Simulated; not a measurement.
## SrFe2As2: which magnetic order is lowest

A self-consistent run ends on one state, which hangs on the start. Several orders of SrFe2As2 are therefore started and their energies compared.

Main program and level: unnamed code; PBE; plane-wave spin-polarised DFT, collinear, default PAW files, self-consistent single point.

**Measured values to reproduce.**

For SrFe2As2, orthorhombic distorted ThCr2Si2-type (undoped polycrystalline powder, 1.5 K), “Columnar magnetic structure coupled with orthorhombic distortion in the antiferromagnetic iron arsenide SrFe2As2” (2008, arxiv:0807.2608) gives, by neutron powder diffraction, Rietveld: moment (ordered Fe moment, columnar AFM state) 1.01 ± 0.03 μB [Almost twice the moment deduced from muSR and Mössbauer spectroscopy, as the paper notes].

## Step 1: Starting point

The structure is orthorhombic, space group Fmmm (No. 69). The conventional cell has a = 5.518 Å, b = 5.578 Å, c = 12.296 Å, α = 90.00°, β = 90.00°, γ = 90.00°. Nearest to Sr lie 8 As at 3.24 to 3.27 Å. Nearest to Fe lie 4 As at 2.39 Å. Nearest to As lie 4 Fe at 2.39 Å and 4 Sr at 3.24 to 3.27 Å. Farther neighbours are not listed.

## Step 2: Order 1, typed as ferro ++

The first start has every moment pointing the same way.

input.yaml reads:

```yaml
crystal:
  lattice:
    - [0.0, 2.78915, 6.14825]
    - [2.75875, 0.0, 6.14825]
    - [2.75875, 2.78915, 0.0]
  atoms:
    - { symbol: Sr, position: [0.0, 0.0, 0.0] }
    - { symbol: Fe, position: [0.75, 0.75, 0.75], spin: 2.8 }
    - { symbol: Fe, position: [0.25, 0.25, 0.25], spin: 2.8 }
    - { symbol: As, position: [0.3612, 0.3612, 0.6388] }
    - { symbol: As, position: [0.6388, 0.6388, 0.3612] }
magnetization:
  spin_polarized: true
kpoints:
  mp_grid: { grid: [10, 10, 10] }
hamiltonian:
  xc: pbe
scf:
  occupations: { method: fermi_dirac, width: 0.1 }
  lower_state_search: "off"
checkpoint:
  write: ground.run
  compress: false
  write_wavefunctions: false
  write_every: 100000
output:
  write_density: true
  write_potential: true
  elf: true
  volumetric_format: npy
```

Started as:

```sh
$ dft run input.yaml --threads 4 --pin off --max-ram 8192MiB --backend cpu --events-out ev --progress --plain --runs-dir out
```

Numbers of over 12 decimals in the logs are rounded to 6 here.

The program printed:

```text
Engine: dft, aarch64-unknown-linux-gnu
Pseudopotentials: kind: paw
Pseudopotential: Sr, paw, valence charge 10, recommended cutoff 420 eV (normal), Sr.paw
Pseudopotential: Fe, paw, valence charge 16, recommended cutoff 420 eV (normal), Fe.paw
Pseudopotential: As, paw, valence charge 15, recommended cutoff 420 eV (normal), As.paw
Functional definition: PBE
  parameter kappa = 0.804
  parameter beta = 0.066725
  exchange = pbe_x(kappa = kappa, mu = beta*pi^2/3)
  correlation = pbe_c(beta = beta)
Crystal: 5 atoms, lattice volume = 94.616 Å³
Basis set: ecut = 420 eV, 1889 PW (Γ)
Bands: 47, of which v1, the nominal top of the filled ones, is band 36 counted from 1 (35 counted from 0)
Symmetry: 8 space group operations
Space group: Fmmm (ITA 69), of the structure as read, at distance tolerance 4.6e-5 Å
Magnetic group: BNS 69.521 (UNI 619), of the structure as read, at distance tolerance 4.6e-5 Å
k-points: 171 of 1000
Non-local potential: Sr, projectors of the file, l = 0: 3, l = 1: 2, l = 2: 2
Non-local potential: Fe, projectors of the file, l = 0: 3, l = 1: 2, l = 2: 3, l = 3: 1
Non-local potential: As, projectors of the file, l = 0: 2, l = 1: 2, l = 2: 3, l = 3: 1
PAW form: soft (Blöchl's): semilocal exchange-correlation on the pseudo side does not see the compensation charge
PAW one-centre angular grid: Sr, 110 points (default); XC on 64 Gauss nodes
PAW one-centre angular grid: Fe, 590 points (default); XC on 64 Gauss nodes
PAW one-centre angular grid: As, 590 points (default); XC on 64 Gauss nodes
Initial density: superposition of atomic densities (chi_scale 0.1, normalization cell, long waves kept (reshape's long-wave potential 0.03 eV rms))
Starting moments: Σ|m| = 5.6 μB on 2 of 5 sites
Initial wavefunctions: pseudopotential atomic-orbital guess
Functional: x = pbe(κ = 0.804, μ = 0.219515), c = pbe(β = 0.066725)
SCF iter   1: F=—  HF=-22221.254819 eV  |F-HF|=—  |Δ(HF+E_count)|=         —  Δρ=9.13e-2 (↑2.55e-2 ↓9.13e-2)  dr2=1.34e1  dr2_m=1.82e0  M=3.379 μB ∫|m|=3.802 μB  β_m=0.30  ethr=3.10e-3  ⟨swp⟩=7.3  Hψ=69278  notcnv=0  defer=37
preconditioner: auto → Kerker (q_TF=auto, 2.607 Å⁻¹)  [metal: Δε(μ)=0.001 eV  Ē_g=9.745 eV  σ=0.100 eV  W_gap=0.00  n_scr=32 (ndim 8)  ℏωp=22.3 eV  f_vac=0.000  D(μ)=6.11/eV (n_scr^D=62)]
spin=Collinear: Kerker preconditioning applied to the charge; magnetization (m = ρ↑ − ρ↓) channel mixes plain (no charge-response kernel on spin).
SCF iter   2: F=—  HF=-22220.420860 eV  |F-HF|=—  |Δ(HF+E_count)|=   8.34e-1  Δρ=4.38e-2 (↑4.38e-2 ↓2.60e-2)  dr2=3.43e0  dr2_m=1.46e-1  M=4.390 μB ∫|m|=4.693 μB  β_m=0.30  ethr=3.10e-3  ⟨swp⟩=3.0  Hψ=35730  notcnv=0  defer=515
SCF iter   3: F=—  HF=-22220.133995 eV  |F-HF|=—  |Δ(HF+E_count)|=   2.87e-1  Δρ=2.10e-2 (↑2.10e-2 ↓1.99e-2)  dr2=9.30e-1  dr2_m=2.09e-1  M=4.014 μB ∫|m|=4.379 μB  β_m=0.30  ethr=3.10e-3  ⟨swp⟩=2.2  Hψ=24259  notcnv=0  defer=467
SCF iter   4: F=—  HF=-22219.871934 eV  |F-HF|=—  |Δ(HF+E_count)|=   2.62e-1  Δρ=9.10e-3 (↑7.93e-3 ↓9.10e-3)  dr2=2.97e-2  dr2_m=5.36e-2  M=4.142 μB ∫|m|=4.485 μB  β_m=1.00  ethr=1.29e-3  ⟨swp⟩=3.4  Hψ=28658  notcnv=0  defer=460
SCF iter   5: F=—  HF=-22219.907450 eV  |F-HF|=—  |Δ(HF+E_count)|=   3.55e-2  Δρ=3.38e-3 (↑3.38e-3 ↓2.84e-3)  dr2=3.02e-2  dr2_m=1.82e-3  M=4.089 μB ∫|m|=4.493 μB  β_m=0.30  ethr=4.13e-5  ⟨swp⟩=2.0  Hψ=32120  notcnv=0  defer=459
SCF iter   6: F=—  HF=-22219.911015 eV  |F-HF|=—  |Δ(HF+E_count)|=   3.57e-3  Δρ=3.82e-3 (↑2.98e-3 ↓3.82e-3)  dr2=3.36e-3  dr2_m=9.52e-3  M=3.995 μB ∫|m|=4.412 μB  β_m=0.30  ethr=4.13e-5  ⟨swp⟩=2.0  Hψ=28542  notcnv=0  defer=459
Mixer restart at iter 6: flushing history
spin-set hold released at iteration 6 (site moments contracting): the magnetisation degrees of freedom join the quasi-Newton model from the next iteration; the mixer history was flushed
SCF iter   7: F=—  HF=-22219.910886 eV  |F-HF|=—  |Δ(HF+E_count)|=   1.30e-4  Δρ=4.27e-3 (↑3.17e-3 ↓4.27e-3)  dr2=4.15e-3  dr2_m=1.16e-2  M=3.950 μB ∫|m|=4.372 μB  β_m=0.59  ethr=4.67e-6  ⟨swp⟩=2.0  Hψ=24126  notcnv=0  defer=457
SCF iter   8: F=—  HF=-22219.919627 eV  |F-HF|=—  |Δ(HF+E_count)|=   8.74e-3  Δρ=5.00e-3 (↑5.00e-3 ↓2.60e-3)  dr2=3.90e-3  dr2_m=1.22e-2  M=3.795 μB ∫|m|=4.224 μB  β_m=0.82  ethr=4.67e-6  ⟨swp⟩=2.1  Hψ=27320  notcnv=0  defer=457
SCF iter   9: F=—  HF=-22219.928495 eV  |F-HF|=—  |Δ(HF+E_count)|=   8.87e-3  Δρ=7.70e-3 (↑1.40e-3 ↓7.70e-3)  dr2=5.30e-2  dr2_m=1.65e-2  M=3.597 μB ∫|m|=4.043 μB  β_m=0.41  ethr=4.67e-6  ⟨swp⟩=2.2  Hψ=30836  notcnv=0  defer=457  recentre
[...]
SCF iter  38: F=—  HF=-22219.939272 eV  |F-HF|=—  |Δ(HF+E_count)|=   2.27e-2  Δρ=4.54e-3 (↑4.54e-3 ↓3.26e-3)  dr2=1.63e-3  dr2_m=1.25e-2  M=3.065 μB ∫|m|=3.509 μB  β_m=0.22  ethr=4.61e-7  ⟨swp⟩=3.6  Hψ=36087  notcnv=0  defer=470
SCF iter  39: F=—  HF=-22219.981602 eV  |F-HF|=—  |Δ(HF+E_count)|=   4.23e-2  Δρ=6.91e-3 (↑6.91e-3 ↓4.51e-3)  dr2=6.28e-3  dr2_m=2.68e-2  M=2.079 μB ∫|m|=2.502 μB  ethr=4.61e-7  ⟨swp⟩=8.1  Hψ=105741  notcnv=0
Mixer restart at iter 39: flushing history
iteration 39: the SCF's residuals had fallen too slowly under its mixing. It goes on by minimising its free energy, and can end on another state than longer mixing would; under `scf.algorithm: density_mixing` no SCF does so, but by `scf.convergence.dm_fallback`
SCF iter  40: F=—  HF=-22220.010025 eV  |F-HF|=—  |Δ(HF+E_count)|=   2.84e-2  Δρ=1.94e-3 (↑1.31e-3 ↓1.94e-3)  dr2=3.47e-3  dr2_m=4.19e-4  M=1.394 μB ∫|m|=1.683 μB  ethr=4.61e-7  ⟨swp⟩=6.2  Hψ=116160  notcnv=0
SCF iter  41: F=—  HF=-22220.009424 eV  |F-HF|=—  |Δ(HF+E_count)|=   6.01e-4  Δρ=5.73e-4 (↑1.49e-4 ↓5.73e-4)  dr2=4.10e-4  dr2_m=5.40e-5  M=1.397 μB ∫|m|=1.675 μB  ethr=4.61e-7  ⟨swp⟩=4.5  Hψ=72286  notcnv=0
SCF iter  42: F=—  HF=-22220.009393 eV  |F-HF|=—  |Δ(HF+E_count)|=   3.04e-5  Δρ=1.05e-4 (↑6.59e-5 ↓1.05e-4)  dr2=4.79e-6  dr2_m=5.61e-6  M=1.397 μB ∫|m|=1.673 μB  ethr=4.61e-7  ⟨swp⟩=3.3  Hψ=54733  notcnv=0
SCF iter  43: F=—  HF=-22220.009396 eV  |F-HF|=—  |Δ(HF+E_count)|=   2.83e-6  Δρ=2.93e-5 (↑2.93e-5 ↓4.23e-6)  dr2=4.59e-7  dr2_m=2.34e-7  M=1.390 μB ∫|m|=1.664 μB  ethr=6.65e-9  ⟨swp⟩=2.4  Hψ=43769  notcnv=0
SCF iter  44: F=—  HF=-22220.009396 eV  |F-HF|=—  |Δ(HF+E_count)|=   7.37e-8  Δρ=1.18e-5 (↑1.18e-5 ↓1.05e-5)  dr2=2.75e-8  dr2_m=1.05e-7  M=1.389 μB ∫|m|=1.663 μB  ethr=1.39e-10  ⟨swp⟩=1.7  Hψ=35144  notcnv=0
SCF iter  45: F=-22220.009396 eV  HF=-22220.009396 eV  |F-HF|=5.75e-10  |Δ(HF+E_count)|=   6.50e-8  Δρ=9.68e-7 (↑6.16e-7 ↓9.68e-7)  dr2=7.82e-10  dr2_m=4.34e-10  M=1.388 μB ∫|m|=1.662 μB  ethr=3.82e-11  ⟨swp⟩=1.3  Hψ=43476  notcnv=0
SCF iter  46: F=-22220.009396 eV  HF=-22220.009396 eV  |F-HF|=5.78e-10  |Δ(HF+E_count)|=  7.28e-12  Δρ=9.73e-7 (↑6.14e-7 ↓9.73e-7)  dr2=7.94e-10  dr2_m=4.34e-10  M=1.388 μB ∫|m|=1.662 μB  ethr=1.09e-12  ⟨swp⟩=1.3  Hψ=52319  notcnv=0
SCF 1 converged in 46 iterations: F = -22220.009396 eV  dr2 = 7.94e-10
  greatest PAW one-centre occupation: 1.001 electrons in one spin orbital (limit 2), on the Fe atom at site 2 (counted from 0), in its partial waves of l = 1
SCF converged after 46 iterations
Magnetization: 1.3885 μB (36.6942 up, 35.3058 down)
Absolute magnetization: 1.6606 μB (∫|ρ↑−ρ↓|, with the PAW one-centre terms)
Spin contamination: 0.0418 ħ² per cell (⟨S²⟩ above its minimum at these occupations)
Per-site moments (μB) at R_I (Å): [(0.00599172, 1.338161), (0.714415, 0.986317), (0.714415, 0.986317), (-0.036332, 0.986317), (-0.036332, 0.986317)]
Free energy (F): -22220.009396 eV
Harris-Foulkes:  -22220.009396 eV  (|F-HF|=5.78e-10)
Internal energy: -22219.847299 eV  (E = F + TS)
E sigma→0 (E₀):  -22219.928348 eV
Entropy (-TS):   -0.162097 eV (-32.419 meV/atom)
Fermi energy:    12.532341 eV
--- Per-component energies (eV) ---
  E_band       = -1065.224788
  E_kinetic    = 1158.387224
  E_local      = -10929.633067  (includes V_loc(G=0)·N_el)
  E_nonlocal   = -701.075234
  E_hartree    = 5105.457765
  E_xc         = -568.525113
  E_vxc        = -625.720452  (∫ρ·V_xc dr)
  E_paw        = -9099.500588  (= ΣΔE_a)
  E_vpaw       = -178.101344  (= ΣTr[D̂ρ^β])
  E_aug_tail   = 0.001676  (compensation charges beyond the density's cutoff)
  E_ewald      = -7184.959961
  E_smearing   = -0.162097  (= −TS)
  E_closure    = 0.000000  (closes the sum)
  Σ components = -22220.009396   (vs F -22220.009396, Δ=0.00e0)
--- Band table (eV; the first three rows and the last of 342) ---
  k-point 0 ↑: bands = [... 32 lower, 11.5339, 12.0180, 12.1111, 12.1462, 12.8567, 13.2658, 14.4777, 14.5204, ... 7 higher]
  k-point 1 ↑: bands = [... 32 lower, 11.5012, 11.9644, 12.0300, 12.0743, 12.9180, 13.0680, 14.3004, 14.3616, ... 7 higher]
  k-point 2 ↑: bands = [... 32 lower, 11.4785, 11.8078, 11.8734, 11.9052, 12.6675, 13.0928, 14.0745, 14.4837, ... 7 higher]
  k-point 170 ↓: bands = [... 32 lower, 11.8178, 12.7761, 12.8963, 12.9517, 12.9824, 13.3345, 14.1009, 14.9268, ... 7 higher]
```

The job ended after 4 min (4 threads of Arm Neoverse V2, shared host; peak memory 3.8 GiB; 16 min of CPU time).

Reading the cycles: dr2 is the Hartree energy of the density residual (eV), the measure of convergence; HF is the Harris–Foulkes estimate of the energy, which meets the free energy F at convergence.

Site moment by atom:

```tsv
atom	site moment (μB)
Sr1	0.006
Fe2	0.714
Fe3	0.714
As4	-0.036
As5	-0.036
```

The run ends ferromagnetic, with moments up to 0.714 μB.

Spin density in the ac plane of the conventional cell at fractional y = 0.000, with atoms of Sr and As within 0.2 Å of it.

Ten even steps from '0' (-1.13 × 1e-2 e/Å³) to '9' (0.55 × 1e-2 e/Å³), each cell a mean:
```
666666555666666
566665433456665
555543465335555
455530396124554
456541000035654
456654322456654
123566544565421
200355544554201
941355544554227
533566555565434
445666656666654
556676767667665
556666666666655
345666655666543
643455555555335
830355544554116
001456544565200
234566444566542
456653211345654
455530021025554
455531497224554
556553354345655
566665444566666
666766555667667
```
Columns run along a (5.5 Å), rows up along c (12.3 Å), edges of the conventional cell, whose origin can differ from the input's. Atoms in or near the plane, at fractional coordinates: Sr at (0.00, 0.00), Sr at (0.50, 0.50), As at (0.00, 0.36), As at (0.50, 0.86), As at (0.50, 0.14), As at (0.00, 0.64).

Valence density in the ac plane of the conventional cell at fractional y = 0.000, with atoms of Sr and As within 0.2 Å of it. It is the smooth field of the valence electrons, not physical close to the nuclei.

Values in e/Å³, 24 rows by 15 columns, each cell a mean:
```
 2  2  1  0  0  0  0  0  0  0  0  0  0  2  2
 1  1  0  0  0  0  1  1  1  0  0  0  0  0  1
 0  0  0  0  0  1  5 14  9  2  0  0  0  0  0
 0  0  0  0  0  1  7 22 14  2  0  0  0  0  0
 0  0  0  0  0  1  1  3  2  1  0  0  0  0  0
 0  0  0  0  0  0  0  0  0  0  0  0  0  0  0
 0  0  0  0  0  0  0  0  0  0  0  0  0  0  0
 7  2  1  0  0  0  0  0  0  0  0  0  0  1  5
25  7  1  0  0  0  0  0  0  0  0  0  1  3 17
 7  2  1  0  0  0  0  0  0  0  0  0  0  1  5
 1  0  0  0  0  0  1  2  2  1  0  0  0  0  0
 0  0  0  0  0  1  2  2  2  2  1  0  0  0  0
 0  0  0  0  0  1  2  2  2  2  0  0  0  0  0
 1  1  0  0  0  0  1  1  1  0  0  0  0  0  1
14  4  1  0  0  0  0  0  0  0  0  0  0  2 10
22  7  1  0  0  0  0  0  0  0  0  0  1  3 15
 3  1  0  0  0  0  0  0  0  0  0  0  0  1  2
 0  0  0  0  0  0  0  0  0  0  0  0  0  0  0
 0  0  0  0  0  0  0  0  0  0  0  0  0  0  0
 0  0  0  0  0  1  3  7  5  1  0  0  0  0  0
 0  0  0  0  0  1  8 25 16  3  0  0  0  0  0
 0  0  0  0  0  1  3  7  5  1  0  0  0  0  0
 2  1  0  0  0  0  0  1  0  0  0  0  0  1  2
 2  2  1  0  0  0  0  0  0  0  0  0  1  2  2
```
Columns run along a (5.5 Å), rows up along c (12.3 Å), edges of the conventional cell, whose origin can differ from the input's. Atoms in or near the plane, at fractional coordinates: Sr at (0.00, 0.00), Sr at (0.50, 0.50), As at (0.00, 0.36), As at (0.50, 0.86), As at (0.50, 0.14), As at (0.00, 0.64).

ELF in the ac plane of the conventional cell at fractional y = 0.000, with atoms of Sr and As within 0.2 Å of it. It is the smooth field of the valence electrons, not physical close to the nuclei.

Ten even steps from '0' (0.07) to '9' (0.82), each cell a mean:
```
598203555420697
873047878861158
100377534775101
002477422675310
112356645664321
333344555443333
555432222233455
356642111235664
147741000026752
567610233104775
886205999721578
432039825960134
553028957950245
787403788512688
357620011015774
247641000136752
566532111234665
554433333333445
222345555543322
112467534665311
001477312675200
320267655774013
995036888750289
289202343310795
```
Columns run along a (5.5 Å), rows up along c (12.3 Å), edges of the conventional cell, whose origin can differ from the input's. Atoms in or near the plane, at fractional coordinates: Sr at (0.00, 0.00), Sr at (0.50, 0.50), As at (0.00, 0.36), As at (0.50, 0.86), As at (0.50, 0.14), As at (0.00, 0.64).

## Step 3: Start 2: antiferro q=(1/2,0,1/2) +−−+

Wavevectors q are in fractions of the reciprocal vectors of the first cell as typed.

Now an order with opposed moments, at the same cutoff and smearing.

The cell is doubled to 10 atoms to hold this order.

input.yaml, the sections that differ from step 2:

```yaml
crystal:
  lattice:
    - [0.0, 5.5783, 12.2965]
    - [2.75875, 0.0, 6.14825]
    - [2.75875, 5.5783, 6.14825]
  atoms:
    - { symbol: Sr, position: [0.0, 0.0, 0.0] }
    - { symbol: Sr, position: [0.5, 0.0, 0.0] }
    - { symbol: Fe, position: [0.0, 0.75, 0.75], spin: 2.8 }
    - { symbol: Fe, position: [0.5, 0.75, 0.75], spin: -2.8 }
    - { symbol: Fe, position: [0.0, 0.25, 0.25], spin: -2.8 }
    - { symbol: Fe, position: [0.5, 0.25, 0.25], spin: 2.8 }
    - { symbol: As, position: [0.8612, 0.3612, 0.6388] }
    - { symbol: As, position: [0.3612, 0.3612, 0.6388] }
    - { symbol: As, position: [0.1388, 0.6388, 0.3612] }
    - { symbol: As, position: [0.6388, 0.6388, 0.3612] }
kpoints:
  mp_grid: { grid: [5, 10, 10] }
# magnetization, hamiltonian, scf, checkpoint: as in step 2
# output: removed
```

The program printed:

```text
basis.fft_grid_basis auto: the FFT boxes are laid along the combinations [[1, -1, -1], [0, 1, -1], [1, 0, -1]] of the cell's own vectors, 5.518, 5.578 and 6.739 Å long. The dense box has 40×40×48 points. Along the cell's own vectors, as sized, it would have 96×48×60, 3.60 times as many. basis.fft_grid_basis: typed keeps the cell's own vectors: state it where this run's energies or levels are differenced outside the engine with another run's, or held beside a run that keeps those vectors.
[...]
Crystal: 10 atoms, lattice volume = 189.233 Å³
Basis set: ecut = 420 eV, 3715 PW (Γ), FFT grids on a1−a2−a3, a2−a3, a1−a3
Bands: 94, of which v1, the nominal top of the filled ones, is band 72 counted from 1 (71 counted from 0)
Symmetry: 8 space group operations
[...]
k-points: 93 of 500
[...]
Starting moments: Σ|m| = 11.2 μB on 4 of 10 sites
Starting magnetic order: antiferromagnet; a translation exchanges its spin sublattices: spin-degenerate at every k-point
[...]
SCF iter   1: F=—  HF=-44443.172299 eV  |F-HF|=—  |Δ(HF+E_count)|=         —  Δρ=6.65e-2 (↑6.65e-2 ↓6.65e-2)  dr2=2.75e1  dr2_m=3.43e0  M=0.000 μB ∫|m|=7.760 μB  β_m=0.30  ethr=3.10e-3  ⟨swp⟩=6.5  Hψ=36145  notcnv=0  defer=285
[...]
SCF iter  15: F=—  HF=-44440.492174 eV  |F-HF|=—  |Δ(HF+E_count)|=   3.04e-4  Δρ=1.20e-3 (↑1.20e-3 ↓1.20e-3)  dr2=1.06e-3  dr2_m=2.34e-3  M=0.000 μB ∫|m|=8.959 μB  β_m=0.30  ethr=3.15e-8  ⟨swp⟩=2.9  Hψ=16853  notcnv=0  defer=563
[...]
spin-set hold released at iteration 15 (site moments' squared step at or under half its running peak, from the soft ceiling on): the magnetisation degrees of freedom join the quasi-Newton model from the next iteration; the mixer history was flushed
SCF iter  16: F=—  HF=-44440.492339 eV  |F-HF|=—  |Δ(HF+E_count)|=   1.65e-4  Δρ=1.00e-3 (↑1.00e-3 ↓1.00e-3)  dr2=2.01e-4  dr2_m=1.69e-3  M=0.000 μB ∫|m|=8.948 μB  β_m=0.65  ethr=3.15e-8  ⟨swp⟩=2.0  Hψ=15190  notcnv=0  defer=563
[...]
SCF iter  24: F=-44440.493079 eV  HF=-44440.493079 eV  |F-HF|=1.55e-8  |Δ(HF+E_count)|=  3.64e-10  Δρ=1.83e-6 (↑1.83e-6 ↓1.83e-6)  dr2=1.57e-8  dr2_m=1.26e-9  M=0.000 μB ∫|m|=8.820 μB  ethr=4.98e-11  ⟨swp⟩=1.0  Hψ=20925  notcnv=0
SCF 1 converged in 24 iterations: F = -44440.493079 eV  dr2 = 1.57e-8
[...]
SCF converged after 24 iterations
an eigenvalue changed by more than its tolerance at an iteration that met the thresholds in force, so the SCF went on 1 time: the last check found none over its tolerance
Magnetization: 0.0000 μB (72.0000 up, 72.0000 down)
Absolute magnetization: 8.8326 μB (∫|ρ↑−ρ↓|, with the PAW one-centre terms)
[...]
Per-site moments (μB) at R_I (Å): [(-1.0416304382363887e-16, 1.338161), (1.065428655701487e-16, 1.338161), (1.943860, 0.986317), (-1.943860, 0.986317), (-1.943860, 0.986317), (1.943860, 0.986317), (-1.5974842861869092e-18, 0.986317), (-1.205058421586524e-16, 0.986317), (1.4515811404866818e-16, 0.986317), (-1.9632298040888658e-16, 0.986317)]
Free energy (F): -44440.493079 eV
[...]
Internal energy: -44440.320424 eV  (E = F + TS)
E sigma→0 (E₀):  -44440.406752 eV
Entropy (-TS):   -0.172655 eV (-17.266 meV/atom)
Fermi energy:    12.565214 eV
[...]
```

It took 55 s on 4 threads; peak memory 2 GiB.

Site moment by atom:

```tsv
atom	site moment (μB)
Sr1	0.00
Sr2	0.00
Fe3	1.94
Fe4	-1.94
Fe5	-1.94
Fe6	1.94
As7	0.00
As8	0.00
As9	0.00
As10	0.00
```

The run ends antiferromagnetic, with moments up to 1.94 μB, 47.4 meV an atom below the first run in free energy.

## Step 4: Run 3 (antiferro q=(0,0,1/2) +−+−)

The density is converged from the given moments; the state reached depends on that start.

This order needs a doubled cell of 10 atoms.

This run holds the same structure in another cell (a 13.503 → 6.751 Å, c 8.748 → 7.846 Å, α 39.6 → 73.3°, β 25.4 → 72.9°).

input.yaml, the sections that differ from step 3:

```yaml
crystal:
  lattice:
    - [0.0, 2.78915, 6.14825]
    - [2.75875, 0.0, 6.14825]
    - [5.5175, 5.5783, 0.0]
  atoms:
    - { symbol: Sr, position: [0.0, 0.0, 0.0] }
    - { symbol: Sr, position: [0.0, 0.0, 0.5] }
    - { symbol: Fe, position: [0.75, 0.75, 0.375], spin: 2.8 }
    - { symbol: Fe, position: [0.75, 0.75, 0.875], spin: -2.8 }
    - { symbol: Fe, position: [0.25, 0.25, 0.125], spin: 2.8 }
    - { symbol: Fe, position: [0.25, 0.25, 0.625], spin: -2.8 }
    - { symbol: As, position: [0.3612, 0.3612, 0.3194] }
    - { symbol: As, position: [0.3612, 0.3612, 0.8194] }
    - { symbol: As, position: [0.6388, 0.6388, 0.1806] }
    - { symbol: As, position: [0.6388, 0.6388, 0.6806] }
kpoints:
  mp_grid: { grid: [10, 10, 5] }
# magnetization, hamiltonian, scf, checkpoint: as in step 3
```

The program printed:

```text
[...]
Crystal: 10 atoms, lattice volume = 189.233 Å³
Basis set: ecut = 420 eV, 3735 PW (Γ)
Bands: 94, of which v1, the nominal top of the filled ones, is band 72 counted from 1 (71 counted from 0)
Symmetry: 2 space group operations
[...]
k-points: 252 of 500
[...]
Starting moments: Σ|m| = 11.2 μB on 4 of 10 sites
[...]
Free energy (F): -44440.263736 eV
[...]
Internal energy: -44439.979594 eV  (E = F + TS)
E sigma→0 (E₀):  -44440.121665 eV
Entropy (-TS):   -0.284142 eV (-28.414 meV/atom)
Fermi energy:    12.618041 eV
[...]
[key lines of the parts left out:]
SCF converged after 16 iterations
Magnetization: 0.0000 μB (72.0000 up, 72.0000 down)
```

Run time: 86 s. Hardware: 4 threads; peak memory 4.3 GiB.

Site moment by atom:

```tsv
atom	site moment (μB)
Sr1	0.00
Sr2	0.00
Fe3	1.76
Fe4	-1.76
Fe5	1.76
Fe6	-1.76
As7	-0.02
As8	0.02
As9	-0.02
As10	0.02
```

The run ends antiferromagnetic, with moments up to 1.76 μB, 24.5 meV an atom below the first run in free energy.

(Part 1 of 2 ends here.)

[Logs and program files are shortened in this print: banners, set-up blocks, solver, clock and traceback lines can be left out without a mark of their own.]

[Logs are printed without paths, hosts, clocks, repeated set-up lines and the standing remarks that a program may print on its own settings, such as how far it seeks lower states.]

[Hosts, paths, dates, database ids (printed as entryN), source tags and the programs' standing remarks are cut or masked in the printed files.]

[Where a cell is said to come from a database of computed structures, the database is the Materials Project.]
